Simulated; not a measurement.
# Angle-resolved view of monolayer HfBrN

Aim: the bands that angle-resolved photoemission would see on monolayer HfBrN, and the vacuum level.

Method: DFT, PBEsol, plane-wave PAW, default files, scalar-relativistic, in the first sound run; inputs show where later runs differ.

This is a report of a sequence of runs, with most program output left out.

## Step 1: Starting point

The cell holds 6 atoms: 2 Br, 2 Hf and 2 N. Cell: a = 3.605 Å, b = 3.605 Å, c = 21.523 Å, α = 90.0°, β = 90.0°, γ = 120.0°. It derives from HfBrN. How the cell was made: sheets cut from a layered crystal; 1 sheet. Regions: L1, 1 atom (1 Br); L2, 2 atoms (1 N and 1 Hf); L3, 2 atoms (1 Hf and 1 N); rest, 1 atom (1 Br). Vacuum lies along c.

## Step 2: Relaxation

The cut or typed positions aren't at rest, and spectra shift with geometry, so the relaxation comes first. A dispersion term is on.

input.yaml

```yaml
crystal:
  lattice:
    - [3.604510089, 0.0, 0.0]
    - [-1.802255044, 3.121597305, 0.0]
    - [0.0, 0.0, 21.5225651955]
  atoms:
    - { symbol: Br, position: [0.333333333, 0.666666667, 0.651528527] }
    - { symbol: Hf, position: [0.0, 0.0, 0.559720194] }
    - { symbol: "N", position: [0.666666667, 0.333333333, 0.539895913] }
    - { symbol: "N", position: [0.0, 0.0, 0.460104087] }
    - { symbol: Hf, position: [0.666666667, 0.333333333, 0.440279806] }
    - { symbol: Br, position: [0.333333333, 0.666666667, 0.348471473] }
kpoints:
  mp_grid: { grid: [6, 6, 1] }
scf:
  occupations: { method: fermi_dirac, width: 0.02 }
  n_extra_bands: 8
hamiltonian:
  xc: pbesol
  pseudopotentials: { kind: paw }
  dispersion: d3bj
output:
  forces: true
  write_potential: true
  volumetric_format: []
relax:
  f_tol: 0.03
  max_steps: 45
```

Run with:

```bash
$ dft run input.yaml --threads 4 --pin off --max-ram 12288MiB --backend cpu --events-out ev --progress --plain --runs-dir out
```

Elapsed: 2.8 s, on 4 threads of AMD EPYC 9R14 (Zen 4), shared host; peak memory 0.78 GiB; 9.6 s of CPU time.

Step by step:

```
step  energy less that of the first step (eV)  largest force component (eV/Å)
   1                                   0.0000                          0.2173
   2                                   0.0062                          0.3197
   3                                  -0.0083                          0.0293
```

Relaxation step 2 was tried and not accepted.

The run keeps the 12 symmetry operations that it works with, so distortions that break them were not tested.

The atoms that moved most (Å):

```
atom     dx     dy      dz  length
 Br6  0.000  0.000   0.037   0.037
 Br1  0.000  0.000  -0.037   0.037
 Hf2  0.000  0.000  -0.008   0.008
 Hf5  0.000  0.000   0.008   0.008
```

The relaxed structure:

```cif
data_structure
_symmetry_space_group_name_H-M 'P 1'
_symmetry_Int_Tables_number 1
_cell_length_a 3.6045
_cell_length_b 3.6045
_cell_length_c 21.5226
_cell_angle_alpha 90.000
_cell_angle_beta 90.000
_cell_angle_gamma 120.000
_cell_volume 242.17
loop_
_atom_site_label
_atom_site_type_symbol
_atom_site_fract_x
_atom_site_fract_y
_atom_site_fract_z
_atom_site_occupancy
Br1 Br 0.33333 0.66667 0.64983 1
Hf2 Hf 0.00000 0.00000 0.55934 1
N3 N 0.66667 0.33333 0.53995 1
N4 N 0.00000 0.00000 0.46005 1
Hf5 Hf 0.66667 0.33333 0.44066 1
Br6 Br 0.33333 0.66667 0.35017 1
```

A gap read on the k-mesh alone can miss the band edges.

Numbers from this step:

```
free energy                                                         : -37437.7244 eV
Fermi energy                                                        : 2.339 eV
symmetry operations                                                 : 12
gap on the k-mesh                                                   : 2.051 eV
ionisation potential, upper face                                    : 6.306 eV
upper vacuum level less the lowest empty level (Kohn–Sham affinity) : 4.255 eV
ionisation potential, lower face                                    : 6.306 eV
```

The relaxation ends 1.4 meV an atom lower, with a largest force component of 0.029 eV/Å.

## Step 3: Layer-resolved bands, DOS and potential

The main run: bands along the zone's path, the projected DOS and the planar potential.

input.yaml

```yaml
crystal:
  lattice:
    - [3.6045100888, -3.0e-10, 0.0]
    - [-1.8022550442, 3.1215973053, 0.0]
    - [0.0, 0.0, 21.5225651955]
  atoms:
    - { symbol: Br, position: [0.3333333333, 0.6666666667, 0.6498322097] }
    - { symbol: Hf, position: [0.0, 0.0, 0.5593379251] }
    - { symbol: "N", position: [0.6666666667, 0.3333333333, 0.5399510649] }
    - { symbol: "N", position: [0.0, 0.0, 0.4600489351] }
    - { symbol: Hf, position: [0.6666666667, 0.3333333333, 0.4406620749] }
    - { symbol: Br, position: [0.3333333333, 0.6666666667, 0.3501677903] }
kpoints:
  mp_grid: { grid: [12, 12, 1] }
scf:
  occupations: { method: fermi_dirac, width: 0.02 }
  n_extra_bands: 8
hamiltonian:
  xc: pbesol
  pseudopotentials: { kind: paw }
output:
  forces: true
  write_potential: true
  volumetric_format: []
  efg: { contact_densities: true }
  dos:
    projected: true
    de: 0.05
    e_range: [-30, 12]
    method: { smearing: { sigma: 0.12, scheme: gaussian } }
  eigenstates:
    kpoints:
      - [0.33333333, 0.33333333, 0.0]
      - [0.31666667, 0.31666667, 0.0]
      - [0.3, 0.3, 0.0]
      - [0.28333333, 0.28333333, 0.0]
      - [0.26666667, 0.26666667, 0.0]
      - [0.25, 0.25, 0.0]
      # [... 40 more points ...]
      - [0.36666667, 0.26666667, 0.0]
      - [0.35, 0.3, 0.0]
    e_range: [-8.0, 6.0]
    unfold:
      supercell_matrix: [[1, 0, 0], [0, 1, 0], [0, 0, 1]]
      layers: { axis: 3, edges: [0.164316, 0.425778, 0.574222, 0.57561, 0.835683] }
```

Elapsed: 6.5 s, on 4 threads; peak memory 0.94 GiB; 22 s of CPU time.

This step gave:

```yaml
free_energy: -37436.3920 eV
fermi_energy: 2.394 eV
gap_on_the_k_mesh: 1.966 eV
zero_of_energy: valence-band maximum
share_of_occupied_states_in_no_projected_shell: 0.003 of the occupied states in the window
ionisation_potential_upper_face: 6.221 eV
ionisation_potential_lower_face: 6.221 eV
```

A(k,E), total over k along the path and E. Zero: valence-band maximum.

Ten even steps from '_' (0.04 eV⁻¹) to '@' (5.22 eV⁻¹), each cell a mean:
```
====++++++++====++------::------==++++++====++++====++++====
++++++==----::..::==++======++++==----==++++==++++++++++++++
____..::--========--==**##**==--::--------------====..______
____..::::::------==--::..::--------==++++==--::..::::..____
::::..__::::::::--==++######**++==::..____..::::::____..::::
______::..______________________________________..::::______
::::::________________________________________________::::::
____________________________________________________________
____________________________________________________________
____________________....____..______________________________
::::..____..::::::::--==++==----::::::________________::::::
__..::----::..::==++##@@@@@@%%++==----======++++++++==::..__
++++==++**####++--++==______--++====++****++++++==------==++
..--++++++++++++##==::......::==**++++####**++==++++====--..
##==--------==++::......::......::++==....::--======++++++##
++####++====--==++++++--::--++++==--====++++++++++++++####++
**++**######**++++++++##%%##++++++++**##****++++++++++++++**
====----------====++**######**++==----------==--------======
----------------::::__________..::::::..______________::----
______________________________________..::::::::::::::..____
____________________________________________________________
____________________________________________________________
```
Columns: k along the path (Å⁻¹) from 0 to 2.75; rows upwards: E (eV) from -6.71 to 5.71.

A(k,E), top over k along the path and E. Zero: valence-band maximum.

Values in eV⁻¹, 12 rows by 16 columns, each cell a mean:
```
0.75 0.77 0.64 0.48 0.51 0.72 0.71 0.72 0.67 0.65 0.72 0.78 0.82 0.82 0.81 0.74
0.08 0.22 0.40 0.48 0.44 0.48 0.66 0.57 0.38 0.30 0.36 0.34 0.32 0.31 0.17 0.08
0.12 0.10 0.10 0.17 0.30 0.43 0.48 0.47 0.37 0.30 0.15 0.12 0.11 0.08 0.09 0.12
0.09 0.08 0.02 0.02 0.02 0.03 0.04 0.03 0.03 0.02 0.02 0.01 0.02 0.04 0.08 0.09
0.02 0.01 0.01 0.02 0.02 0.03 0.04 0.04 0.03 0.02 0.02 0.01 0.01 0.01 0.01 0.02
0.05 0.05 0.06 0.17 0.24 0.33 0.54 0.42 0.27 0.20 0.08 0.05 0.04 0.04 0.04 0.05
0.30 0.34 0.55 0.68 0.86 1.37 1.29 1.38 1.11 0.84 0.73 0.54 0.48 0.44 0.32 0.30
0.54 0.68 0.86 0.87 0.95 0.43 0.33 0.34 0.73 0.87 0.82 0.98 0.96 0.94 0.75 0.54
1.33 1.18 0.85 0.78 0.48 0.41 0.43 0.43 0.40 0.57 0.63 0.43 0.53 0.61 0.94 1.31
0.60 0.53 0.53 0.39 0.42 0.44 0.43 0.43 0.45 0.42 0.60 0.82 0.78 0.75 0.70 0.61
0.13 0.21 0.16 0.13 0.08 0.03 0.02 0.03 0.06 0.13 0.15 0.17 0.18 0.20 0.22 0.15
0.01 0.01 0.01 0.01 0.01 0.01 0.01 0.01 0.01 0.01 0.01 0.02 0.04 0.03 0.02 0.01
```
Columns: k along the path (Å⁻¹) from 0 to 2.75; rows upwards: E (eV) from -6.71 to 5.71.

A(k,E), middle over k along the path and E. Zero: valence-band maximum.

Values in eV⁻¹, 12 rows by 16 columns, each cell a mean:
```
1.29 1.31 1.11 0.84 0.86 0.75 0.38 0.53 0.96 1.08 1.20 1.25 1.20 1.17 1.34 1.28
0.18 0.58 1.20 1.38 1.16 1.09 1.24 1.15 1.01 0.88 1.29 1.26 1.28 1.22 0.51 0.18
0.65 0.54 0.74 0.65 0.88 1.31 1.57 1.49 1.08 0.90 0.52 0.70 0.76 0.59 0.51 0.65
0.71 0.66 0.10 0.04 0.05 0.06 0.07 0.07 0.05 0.04 0.04 0.05 0.06 0.26 0.70 0.71
0.08 0.05 0.04 0.03 0.04 0.05 0.05 0.05 0.04 0.03 0.03 0.04 0.04 0.04 0.06 0.08
0.71 0.39 0.16 0.36 0.47 0.51 0.59 0.53 0.50 0.43 0.18 0.13 0.14 0.17 0.46 0.71
0.98 1.20 1.38 0.77 0.41 0.43 0.34 0.40 0.40 0.49 1.02 1.57 1.74 1.62 1.15 0.96
1.21 1.08 0.95 1.12 0.72 0.41 0.35 0.37 0.54 1.07 1.15 0.74 0.48 0.69 1.09 1.21
0.71 1.00 0.97 1.05 1.41 1.57 1.67 1.65 1.36 1.16 1.21 1.31 1.55 1.37 0.93 0.69
1.41 1.14 1.23 1.38 1.80 2.02 2.05 2.02 2.06 1.41 0.93 0.81 0.69 0.78 1.09 1.39
0.22 0.40 0.44 0.44 0.28 0.12 0.09 0.10 0.22 0.54 0.63 0.57 0.50 0.52 0.50 0.27
0.02 0.03 0.03 0.03 0.03 0.03 0.03 0.03 0.03 0.03 0.04 0.06 0.09 0.06 0.03 0.03
```
Columns: k along the path (Å⁻¹) from 0 to 2.75; rows upwards: E (eV) from -6.71 to 5.71.

Peaks of A(k,E) at the labelled points: for each region the eleven nearest the zero at most, each over 6 % of that point's highest, and the highest may be left out; weight and spread sum the levels within three half widths or 0.3 eV, so near peaks share levels. Peaks of the spectral function, the first 40 of 92 rows:

```
point  weight on  E (eV)  A (1/eV)  weight near the peak  rms spread of levels (eV)
    K      total   -4.53     6.513                     2                          0
    K      total   -3.93     3.707                     1                          0
    K      total   -3.47     6.785                     2                          0
    K      total   -2.83     6.777                     2                      0.014
    K      total   -2.39     6.847                     2                          0
    K      total   -1.43     6.469                     2                          0
    K      total   -0.35     3.284                     1                          0
    K      total    1.97     3.216                     1                          0
    K      total    3.27      3.25                     1                          0
    K      total    4.95     6.557                     2                          0
    K      total    5.39     3.703                     1                          0
    K        top   -4.53     1.775                 0.548                          0
    K        top   -3.47      2.89                 0.877                          0
    K        top   -2.83      2.81                 0.857                      0.014
    K        top   -2.39     1.469                 0.405                          0
    K        top   -1.43     1.307                 0.402                          0
    K        top    1.97     0.309                 0.094                          0
    K        top    3.27     0.433                 0.132                          0
    K        top    4.95     1.805                 0.554                          0
    K        top    5.39     0.928                 0.248                          0
    K     middle   -4.53      2.92                  0.89                          0
    K     middle   -3.95     3.048                  0.92                          0
    K     middle   -3.47     0.985                 0.241                          0
    K     middle   -2.81      1.12                 0.275                      0.014
    K     middle   -2.39     3.885                 1.184                          0
    K     middle   -1.43     3.803                 1.179                          0
    K     middle   -0.35     2.953                 0.912                          0
    K     middle    1.97      2.56                 0.799                          0
    K     middle    3.27     2.332                 0.721                          0
    K     middle    4.95     2.881                 0.873                          0
    K     middle    5.39       1.8                  0.49                          0
    Γ      total   -4.03     9.659                     3                      0.014
    Γ      total   -3.41     7.423                     3                      0.081
    Γ      total   -2.27     3.327                     1                          0
    Γ      total   -0.59     9.927                     4                      0.055
    Γ      total   -0.09     3.724                     1                          0
    Γ      total    3.19      7.05                     3                      0.095
    Γ      total    3.37     4.641                     3                      0.095
    Γ      total    4.43     7.715                     3                      0.065
    Γ      total    4.99     3.653                     1                          0
```

The DOS has structure finer than the step of the table below, so its rows give means over 1 eV, whole bins alone (the curve runs from -16.8 to 5.27 eV). Peaks (eV: height): total -10.9: 106; Hf 4f -10.9: 105; Br 4p -3.8: 3.91, -3.0: 3.16, -2.3: 2.87, -1.6: 4.60; N 2p -3.8: 3.38, -3.1: 2.39, -1.6: 2.04, -0.6: 2.85; Hf 5d -3.8: 2.02, 3.4: 3.79, 3.9: 2.75, 4.9: 4.73.

* holds the states left over by the projection beside any projected weight of its own. DOS against E, zero at the valence-band maximum; means over each step; 7 of 9 lines; values in states/eV/cell:

```
E (eV)    total    Hf 4f    Br 4p     N 2p   Hf 5d     N 2s    Hf 6s
   -16        0        0        0        0       0        0        0
   -15    0.807  0.00133  0.00534  0.00333  0.0137   0.0572    0.167
   -14     3.37   0.0119   0.0162   0.0112   0.229    0.123    0.161
   -13     3.68    0.239  0.00646   0.0158   0.651     2.29    0.191
   -12    0.146   0.0118   2.9e-4   1.5e-4  0.0305   0.0975   4.9e-4
   -11     28.0     27.7  0.00749   0.0565  0.0699    0.156   0.0202
   -10  0.00997  0.00891   1.8e-5   2.5e-5  3.1e-4   6.0e-4   4.5e-5
    -9        0        0        0        0       0        0        0
    -8        0        0        0        0       0        0        0
    -7        0        0        0        0       0        0        0
    -6   0.0883   2.4e-4   0.0174   0.0341  0.0249   5.4e-5   0.0104
    -5     1.80  0.00553    0.374    0.733   0.455  0.00661    0.172
    -4     5.85  0.00956     2.11     2.02    1.32   0.0564    0.167
    -3     4.80  0.00941     2.04     1.44    1.09   0.0328   0.0856
    -2     5.70   0.0147     3.39     1.43   0.709   0.0222   0.0449
    -1     4.83   0.0136     2.29     1.93   0.491  0.00637   0.0280
     0    0.934  0.00285    0.291    0.544  0.0701   7.9e-4  0.00591
     1        0        0        0        0       0        0        0
     2    0.324   2.0e-4   0.0161   0.0406   0.256   4.5e-4  0.00493
     3     1.86  0.00101   0.0531    0.177    1.49   0.0145   0.0525
     4     3.40  0.00174    0.219    0.314    2.50   0.0538   0.0934
```

This run's widths, added to any smearing of the DOS itself: Gaussian 0.45 eV, Lorentzian 0.1 eV plus 0.05 an eV of depth. The intensity by binding energy, zero at the valence-band maximum; values in % of the maximum within 13 eV:

```
binding energy (eV)  21.2 eV  150 eV  1486.7 eV  5414.7 eV  8047.8 eV
               -1.0     1.41   0.129      0.132      0.259      0.364
               -0.5     2.86   0.172      0.170      0.395      0.577
                0.0     15.5   0.503      0.410       1.37       2.13
                0.5     51.7    1.40       1.12       4.27       6.72
                1.0     73.0    1.74       1.86       7.45       11.8
                1.5     94.8    2.09       2.67       10.9       17.4
                2.0     85.7    1.87       2.54       10.4       16.6
                2.5     61.2    1.37       1.89       7.65       12.2
                3.0     81.5    1.77       2.34       9.75       15.6
                3.5     94.3    2.09       2.56       10.7       17.0
                4.0     87.5    2.01       2.42       10.0       16.0
                4.5     42.9    1.20       1.34       5.09       8.17
                5.0     28.0   0.977       1.04       3.54       5.70
                5.5     13.8   0.747      0.784       2.03       3.10
                6.0     4.22   0.651      0.664       1.08       1.45
                6.5     1.98   0.740      0.746      0.978       1.19
                7.0     1.27   0.913      0.916       1.10       1.27
                7.5    0.911    1.18       1.18       1.34       1.50
                8.0    0.694    1.60       1.60       1.75       1.91
                8.5    0.550    2.31       2.31       2.47       2.63
                9.0    0.448    3.64       3.64       3.81       3.99
                9.5    0.373    6.60       6.59       6.78       6.99
               10.0        -    15.5       15.5       15.7       15.9
               10.5        -    52.4       52.4       52.6       52.7
               11.0        -    98.2       98.2       98.3       98.3
               11.5        -    41.4       41.4       41.9       42.4
               12.0        -    13.5       13.3       14.6       15.9
               12.5        -    7.76       7.19       10.2       13.1
               13.0        -    5.73       5.09       9.85       15.0
               13.5        -    3.75       3.65       10.8       19.4
               14.0        -    2.88       3.39       16.1       32.1
               14.5        -    2.16       2.67       13.8       28.0
               15.0        -    1.37       1.59       6.85       13.5
               15.5        -   0.904      0.986       3.16       5.91
               16.0        -   0.669      0.705       1.79       3.15
               16.5        -   0.529      0.548       1.20       2.01
```

Maxima picked by a test of local sharpness, so broad peaks and shoulders can be missing; peaks within 0.45 eV of a curve's cut are left out. Valence peaks, by row:

```
photon energy (eV)  binding energy (eV)  height (% of the maximum within 13 eV)  main shell  its share (%)
              21.2                3.755                                   99.21       Br 4p          38.19
              21.2                1.705                                     100       Br 4p           58.6
               150                10.96                                     100       Hf 4f          99.72
              1487                10.96                                     100       Hf 4f          99.82
              5415                14.16                                   16.84       Br 4s          84.36
              5415                10.96                                     100       Hf 4f          99.09
              5415                3.755                                   11.25       Br 4p          51.64
              5415                1.705                                   11.92       Br 4p          75.39
              8048                14.16                                    33.9       Br 4s          89.63
              8048                10.96                                     100       Hf 4f          98.33
              8048                3.755                                   18.01       Br 4p          51.51
              8048                1.705                                   18.91       Br 4p          75.87
```

The planar mean, electrostatic potential oscillates, so the rows of the table below give means over windows of 1 Å about each position, cut where the curve ends. Its maxima inside the range that stand out by 2 % of the span (Å: eV): 8.4: -0.941, 10.8: 0.994, 13.2: -0.941. Its minima: 7.6: -9.42, 9.7: -14.3, 11.8: -14.3, 13.9: -9.42.

From the valence-band maximum. Planar mean, electrostatic potential against z; means over each step:

```
z (Å)  planar mean, electrostatic potential (eV)
    0                                       6.22
    1                                       6.22
    2                                       6.22
    3                                       6.22
    4                                       6.22
    5                                       6.20
    6                                       5.68
    7                                      -2.56
    8                                      -5.38
    9                                      -6.65
   10                                      -10.0
   11                                      -2.96
   12                                      -11.7
   13                                      -3.15
   14                                      -7.56
   15                                       3.30
   16                                       6.11
   17                                       6.22
   18                                       6.22
   19                                       6.22
   20                                       6.22
   21                                       6.22
```

(Continued in part 2 of 3.)

[Logs are printed without paths, hosts, clocks, repeated set-up lines and the standing remarks that a program may print on its own settings, such as how far it seeks lower states.]

[Hosts, paths, dates, database ids (printed as entryN), source tags and the programs' standing remarks are cut or masked in the printed files.]

[Maps of the electrostatic potential energy from the program leave out the sawtooth potential of an applied field or a dipole correction, so their vacuum need not be flat; work functions include it.]
